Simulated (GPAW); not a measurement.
# Optical spectrum of WC (Qusongite), level by level

How far do the settings move the optical read-outs of WC (Qusongite)?

Program: GPAW 26.7.0. Level of theory: DFT, LDA, plane-wave PAW (GPAW data sets), scalar-relativistic, RPA, optical limit. Results are calculated unless marked as measured.

## Step 1: Set-up

The structure is hexagonal, space group P-6m2 (No. 187). Conventional cell: a = 2.907 Å, b = 2.907 Å, c = 2.837 Å, α = 90.00°, β = 90.00°, γ = 120.00°. Nearest to W lie 6 C at 2.20 Å. C has 6 W at 2.20 Å nearest. Farther neighbours are not listed.

Structure file:

```cif
data_structure
_symmetry_space_group_name_H-M 'P-6m2'
_symmetry_Int_Tables_number 187
_cell_length_a 2.9065
_cell_length_b 2.9065
_cell_length_c 2.8366
_cell_angle_alpha 90.000
_cell_angle_beta 90.000
_cell_angle_gamma 120.000
_cell_volume 20.75
loop_
_atom_site_label
_atom_site_type_symbol
_atom_site_symmetry_multiplicity
_atom_site_Wyckoff_symbol
_atom_site_fract_x
_atom_site_fract_y
_atom_site_fract_z
_atom_site_occupancy
W1 W 1 a 0.00000 0.00000 0.00000 1
C1 C 1 f 0.66667 0.33333 0.50000 1
```

## Step 2: Ground state

First the ground state: is it a metal or has it a gap?

This step: DFT, LDA, plane-wave PAW (GPAW data sets), scalar-relativistic, ground state (GPAW 26.7.0).

Contents of gs.py:

```python
from ase import Atoms
from ase.dft.bandgap import bandgap
from gpaw import GPAW, PW, FermiDirac

atoms = Atoms(['W', 'C'],
              cell=[[2.90650000, 0.00000000, 0.00000000],
                    [-1.45325000, 2.51710284, 0.00000000],
                    [0.00000000, 0.00000000, 2.83660000]],
              scaled_positions=[[0.00000000, 0.00000000, 0.00000000],
                                [0.66666667, 0.33333333, 0.50000000]],
              pbc=[True, True, True])
atoms.calc = GPAW(mode=PW(450), xc='LDA', kpts={'size': (9, 9, 8), 'gamma': True},
                  occupations=FermiDirac(0.05), maxiter=150, txt='gs.txt')
print('energy (eV)', atoms.get_potential_energy())
print('Fermi level (eV)', atoms.calc.get_fermi_level())
print('valence electrons', atoms.calc.get_number_of_electrons())
print('gap (eV)', bandgap(atoms.calc, output=None)[0])
print('direct gap (eV)', bandgap(atoms.calc, direct=True, output=None)[0])
atoms.calc.write('gs.gpw')
```

Run with:

```console
$ OMP_NUM_THREADS=1 python gs.py
```

Numbers of over 12 decimals in the logs are rounded to 6 here.

Log:

```text
__  _  _
 | _ |_)|_||  |
 |__||  | ||/\| - 26.7.0

Versions:
  Python: 3.12.14
  ASE:    3.29.0
  Numpy:  2.5.5
  Scipy:  1.18.1
  Libxc:  7.0.0

Input parameters:
  mode=PW(ecut=450.000000),
  kpts=MonkhorstPack(size=(9, 9, 8), gamma=True),
  maxiter=150,
  occupations=Occupations(name='fermi-dirac', width=0.05, fixmagmom=False),
  xc=XC(name='LDA')

Diagonalizing LCAO Hamiltonian
Converting LCAO to pw mode

[...]
| band index |      eig [eV] | occ [0-2] |
|          0 |       -59.936 |     2.000 |
|          1 |       -24.179 |     2.000 |
|          2 |       -24.064 |     2.000 |
[...]
|         13 |        20.323 |     0.000 |
|         14 |        28.215 |     0.000 |

No gap
No difference between direct/indirect transitions

--- standard output ---
energy (eV) -23.442162
Fermi level (eV) 13.806429
valence electrons 18.0
gap (eV) 0.0
direct gap (eV) 0.0
[key lines of the parts left out:]
Converged in 8 steps
Free energy:     -23.443802
dipole moment: (-4.692787, -9.834702, -10.602233)  # |e|*Ang
```

Run time: 14 s. Hardware: 1 thread of Arm Neoverse V2, shared host; peak memory 0.14 GiB.

This step gave:

* energy: -23.44 eV
* Fermi energy: 13.81 eV
* electrons: 18

There are states at the Fermi level within the smearing, so the occupations stay smeared and the carriers get a Drude term.

## Step 3: Bands for the response

At the fixed density, many empty bands are solved on the mesh of the response, since the spectrum sums over them.

This step: DFT, LDA, plane-wave PAW (GPAW data sets), scalar-relativistic, bands at fixed density (GPAW 26.7.0).

Contents of nscf.py:

```python
from ase.dft.bandgap import bandgap
from gpaw import GPAW, FermiDirac

calc = GPAW('gs.gpw').fixed_density(kpts={'size': (18, 18, 18), 'gamma': True}, nbands=25, convergence={'bands': 19},
                                    occupations=FermiDirac(0.05), txt='nscf.txt')
print('gap (eV)', bandgap(calc, output=None)[0])
print('direct gap (eV)', bandgap(calc, direct=True, output=None)[0])
calc.write('full.gpw', mode='all')
```

Run with:

```console
$ OMP_NUM_THREADS=1 python nscf.py
```

Log:

```text
Diagonalizing LCAO Hamiltonian
Converting LCAO to pw mode
convergence criteria:
- Maximum integral of absolute [eigenst]ate change: 4e-08 eV^2 / valence electron
maximum number of iterations: 150

SCF iterations
|iter     |      energy | eigst |  dens |
|iter:   1||             | +2.17 |       |
|iter:   2||             | -0.29 |       |
|iter:   3||             | -2.29 |       |
|iter:   4||             | -4.04 |       |
|iter:   5||             | -5.88 |       |
|iter:   6||             | -7.47c|       |
SCF steps: 6
  __  _  _
 | _ |_)|_||  |
 |__||  | ||/\| - 26.7.0

Versions:
  Python: 3.12.14
  ASE:    3.29.0
  Numpy:  2.5.5
  Scipy:  1.18.1
  Libxc:  7.0.0

Input parameters:
  mode=PW(ecut=450.000000),
  convergence={'bands': 19},
  gpts=array([15, 15, 14]),
  kpts=MonkhorstPack(size=(18, 18, 18), gamma=True),
  maxiter=150,
  nbands=25,
  occupations=Occupations(name='fermi-dirac', width=0.05, fixmagmom=False),
  parallel={},
  xc=XC(name='LDA')

--- standard output ---
gap (eV) 0.0
direct gap (eV) 0.0
```

Run time: 1.8 min. Hardware: 1 thread; peak memory 0.4 GiB.

## Step 4: Dielectric function, RPA

Transitions between filled and empty bands, summed over the zone, give the optical response, so mesh, band count and broadening shape it.

The induced potential is part of this response.

This step: DFT, LDA, plane-wave PAW (GPAW data sets), scalar-relativistic, RPA, optical limit (GPAW 26.7.0).

Contents of df.py:

```python
from gpaw.response.df import DielectricFunction

df = DielectricFunction('full.gpw', frequencies={'type': 'nonlinear', 'domega0': 0.03, 'omega2': 8},
                        ecut=50,
                        eta=0.1,
                        nbands=19,
                        rate=0.05,
                        txt='df.txt')
for direction in ['x', 'z']:
    df.get_dielectric_function(xc='RPA', direction=direction, filename=f'df_{direction}.csv')
```

Run with:

```console
$ OMP_NUM_THREADS=1 python df.py
```

Log:

```text
Using integrator: PointIntegrator
NonLinearFrequencyDescriptor(from 0.000 to 101.651 eV, 542 points)
Nonperiodic BCs:  [False False False]
Using integrator: PointIntegrator
NonLinearFrequencyDescriptor(from 0.000 to 101.651 eV, 542 points)
Nonperiodic BCs:  [False False False]
Using integrator: PointIntegrator

Calculating chi0 body with:
    Ground state adapter containing:
    Number of spins: 1
    Number of kpoints: 5832
    Number of irreducible kpoints: 910
    Number of completely occupied states: 8
    Number of partially occupied states: 10

[...]
Integral kind: spectral function wings

Calculating drude chi0 with:
    Number of frequency points:542
    Plasma frequency decay rate: 0.05 eV

    Ground state adapter containing:
    Number of spins: 1
    Number of kpoints: 5832
    Number of irreducible kpoints: 910
    Number of completely occupied states: 8
    Number of partially occupied states: 10

Symmetries of q_c:
    Direct symmetries (Uq -> q): 4
    Indirect symmetries (TUq -> q): 4
In total 8 allowed symmetries.

910 groups of equivalent kpoints. 84.396433% reduction.

Integral kind: intraband
Plasma frequency:
[[3.27+0.j 0.  +0.j 0.  +0.j]
 [0.  +0.j 3.27-0.j 0.  +0.j]
 [0.  +0.j 0.  +0.j 3.17+0.j]]
```

The job ended after 21 s (1 thread; peak memory 0.27 GiB).

The Im ε has structure finer than the step of the table below, so its rows give means over 0.5 eV, whole bins alone (the curve runs from 0.305 to 19.9 eV). Peaks (eV: height): E ∥ x 1.42: 10.4, 3.34: 18.2, 4.11: 17.8, 6.82: 12.9; E ∥ z 1.80: 13.3, 2.86: 24.8, 3.22: 24.4, 7.38: 17.4.

Sum at mesh points, not converged in k. Table of Im ε by photon energy; means over each step:

```tsv
photon energy (eV)	E ∥ x	E ∥ z
1.0	6.59	4.82
1.5	8.93	9.47
2.0	8.25	10.8
2.5	12.4	16.5
3.0	15.2	23.1
3.5	16.1	19.2
4.0	16.4	14.6
4.5	15.7	13.2
5.0	13.1	14.3
5.5	10.3	13.2
6.0	9.01	12.9
6.5	10.1	11.2
7.0	12.4	13.5
7.5	11.4	15.9
8.0	11.8	10.6
8.5	10.1	6.26
9.0	7.63	4.79
9.5	6.47	4.31
10.0	5.64	3.63
10.5	5.12	3.78
11.0	4.74	3.88
11.5	4.67	4.60
12.0	3.28	4.75
12.5	2.37	5.05
13.0	1.85	4.37
13.5	1.64	3.35
14.0	1.91	3.23
14.5	1.95	3.17
15.0	2.17	3.22
15.5	2.42	2.24
16.0	2.45	1.48
16.5	1.88	1.16
17.0	1.83	1.29
17.5	1.97	1.42
18.0	1.65	1.33
18.5	1.25	1.23
19.0	0.854	1.02
19.5	0.911	0.778
```

## Step 5: Fewer bands

Transitions reach only as high as the empty bands summed, and the bands left out also lower the static response.

df.py, as its differences from that of step 4:

```diff
@@ -5,6 +5,6 @@
                         eta=0.1,
-                        nbands=19,
+                        nbands=12,
                         rate=0.05,
                         txt='df.txt')
-for direction in ['x', 'z']:
+for direction in ['x']:
     df.get_dielectric_function(xc='RPA', direction=direction, filename=f'df_{direction}.csv')
```

Run with:

```console
$ OMP_NUM_THREADS=1 python df.py
```

Log:

```text
Using integrator: PointIntegrator
NonLinearFrequencyDescriptor(from 0.000 to 81.948 eV, 522 points)
Nonperiodic BCs:  [False False False]
Using integrator: PointIntegrator
NonLinearFrequencyDescriptor(from 0.000 to 81.948 eV, 522 points)
Nonperiodic BCs:  [False False False]
Using integrator: PointIntegrator

Calculating chi0 body with:
    Ground state adapter containing:
    Number of spins: 1
    Number of kpoints: 5832
    Number of irreducible kpoints: 910
    Number of completely occupied states: 8
    Number of partially occupied states: 10

[...]
Integral kind: spectral function wings

Calculating drude chi0 with:
    Number of frequency points:522
    Plasma frequency decay rate: 0.05 eV

    Ground state adapter containing:
    Number of spins: 1
    Number of kpoints: 5832
    Number of irreducible kpoints: 910
    Number of completely occupied states: 8
    Number of partially occupied states: 10

Symmetries of q_c:
    Direct symmetries (Uq -> q): 4
    Indirect symmetries (TUq -> q): 4
In total 8 allowed symmetries.

910 groups of equivalent kpoints. 84.396433% reduction.

Integral kind: intraband
Plasma frequency:
[[3.27+0.j 0.  +0.j 0.  +0.j]
 [0.  +0.j 3.27-0.j 0.  +0.j]
 [0.  +0.j 0.  +0.j 3.17+0.j]]
```

Run time: 14 s. Hardware: 1 thread; peak memory 0.27 GiB.

The runs together. Im ε against photon energy; read off at these points:

```tsv
photon energy (eV)	base run	fewer bands
0.50	12.1	12.1
1.00	6.15	6.14
1.42	10.3	10.3
1.50	9.08	9.05
2.00	7.32	7.30
2.50	13.6	13.6
3.00	15.1	15.1
3.34	18.2	18.1
3.50	15.4	15.4
4.00	16.2	16.1
4.11	17.8	17.7
4.50	16.2	16.1
5.00	12.7	12.7
5.50	9.93	9.80
6.00	8.41	8.30
6.50	9.86	9.63
6.82	12.9	12.3
7.00	12.2	11.6
7.50	11.1	10.1
8.00	11.6	9.01
8.21	12.3	9.05
8.50	9.75	7.06
9.00	7.67	5.32
9.50	6.54	4.64
10.00	5.75	3.43
10.50	5.18	-
11.00	4.63	-
11.50	4.81	-
12.00	3.15	-
12.50	2.35	-
13.00	1.87	-
13.50	1.61	-
14.00	1.93	-
14.50	1.99	-
15.00	2.14	-
15.50	2.39	-
16.00	2.45	-
16.50	1.79	-
17.00	1.81	-
17.50	1.99	-
18.00	1.61	-
18.50	1.22	-
19.00	0.817	-
19.50	0.916	-
```

The most distinct maxima of the Im ε (base run) lie at 1.42, 3.34, 4.11 and 6.82 eV, the highest at 3.34 eV. 

## Step 6: ALDA kernel

The adiabatic LDA kernel adds short-range exchange and correlation to the response; in crystals it binds no excitons.

This step: DFT, LDA, plane-wave PAW (GPAW data sets), scalar-relativistic, linear-response TDDFT with the ALDA kernel, optical limit (GPAW 26.7.0).

Contents of df.py:

```python
from gpaw.response.df import DielectricFunction

df = DielectricFunction('full.gpw', frequencies={'type': 'nonlinear', 'domega0': 0.03, 'omega2': 8},
                        ecut=50,
                        eta=0.1,
                        nbands=19,
                        rate=0.05,
                        txt='df.txt')
for direction in ['x']:
    df.get_dielectric_function(xc='ALDA', direction=direction, filename=f'df_{direction}.csv')
```

Run with:

```console
$ OMP_NUM_THREADS=1 python df.py
```

Log:

```text
Using integrator: PointIntegrator
NonLinearFrequencyDescriptor(from 0.000 to 101.651 eV, 542 points)
Nonperiodic BCs:  [False False False]
Using integrator: PointIntegrator
NonLinearFrequencyDescriptor(from 0.000 to 101.651 eV, 542 points)
Nonperiodic BCs:  [False False False]
Using integrator: PointIntegrator

Calculating chi0 body with:
    Ground state adapter containing:
    Number of spins: 1
    Number of kpoints: 5832
    Number of irreducible kpoints: 910
    Number of completely occupied states: 8
    Number of partially occupied states: 10

[...]
Integral kind: spectral function wings

Calculating drude chi0 with:
    Number of frequency points:542
    Plasma frequency decay rate: 0.05 eV

    Ground state adapter containing:
    Number of spins: 1
    Number of kpoints: 5832
    Number of irreducible kpoints: 910
    Number of completely occupied states: 8
    Number of partially occupied states: 10

Symmetries of q_c:
    Direct symmetries (Uq -> q): 4
    Indirect symmetries (TUq -> q): 4
In total 8 allowed symmetries.

910 groups of equivalent kpoints. 84.396433% reduction.

Integral kind: intraband
Plasma frequency:
[[3.27+0.j 0.  +0.j 0.  +0.j]
 [0.  +0.j 3.27-0.j 0.  +0.j]
 [0.  +0.j 0.  +0.j 3.17+0.j]]
```

It took 21 s on 1 thread; peak memory 0.42 GiB.

The Im ε has structure finer than the step of the table below, so its rows give means over 0.5 eV, whole bins alone (the curve runs from 0.305 to 19.9 eV). Peaks (eV: height): base run 1.42: 10.4, 3.34: 18.2, 4.11: 17.8, 6.82: 12.9; ALDA kernel 1.42: 10.4, 3.34: 18.2, 4.11: 17.8, 6.82: 12.9, 8.21: 12.5.

The runs together. Im ε against photon energy; means over each step:

```tsv
photon energy (eV)	base run	ALDA kernel
1.0	6.59	6.62
1.5	8.93	8.98
2.0	8.25	8.31
2.5	12.4	12.5
3.0	15.2	15.3
3.5	16.1	16.1
4.0	16.4	16.4
4.5	15.7	15.6
5.0	13.1	12.9
5.5	10.3	10.2
6.0	9.01	8.99
6.5	10.1	10.1
7.0	12.4	12.5
7.5	11.4	11.5
8.0	11.8	12.0
8.5	10.1	10.2
9.0	7.63	7.69
9.5	6.47	6.50
10.0	5.64	5.62
10.5	5.12	5.10
11.0	4.74	4.72
11.5	4.67	4.63
12.0	3.28	3.22
12.5	2.37	2.33
13.0	1.85	1.83
13.5	1.64	1.64
14.0	1.91	1.94
14.5	1.95	2.00
15.0	2.17	2.21
15.5	2.42	2.48
16.0	2.45	2.48
16.5	1.88	1.90
17.0	1.83	1.85
17.5	1.97	1.98
18.0	1.65	1.65
18.5	1.25	1.26
19.0	0.854	0.862
19.5	0.911	0.936
```

## Step 7: Outcome

What this shows: The carriers' damping of 0.05 eV is typed, not computed; it shapes the response at the lowest energies. Spin-orbit coupling is left out although heavy atoms are present. In this version of GPAW the matrix elements of the optical limit are incomplete, which can lower ε − 1 by up to a tenth where first-row anions or d states rule, and shift it by more in d metals. GPAW's carrier term has the form −ωp²/(ω + i·rate)², which damps like twice the rate and fails at low energy, so the curves leave the lowest energies out. In the base run the sum runs over mesh points 0.14 Å⁻¹ apart with no interpolation, so peaks are partly noise of the mesh, and the Drude plasma energy, a sum over the Fermi surface, isn't converged.

[Machine, clock and banner lines and Python warnings are left out of the logs.]

[Logs are printed without paths, hosts, clocks, repeated set-up lines and the standing remarks that a program may print on its own settings, such as how far it seeks lower states.]

[Hosts, paths, dates, database ids (printed as entryN), source tags and the programs' standing remarks are cut or masked in the printed files.]
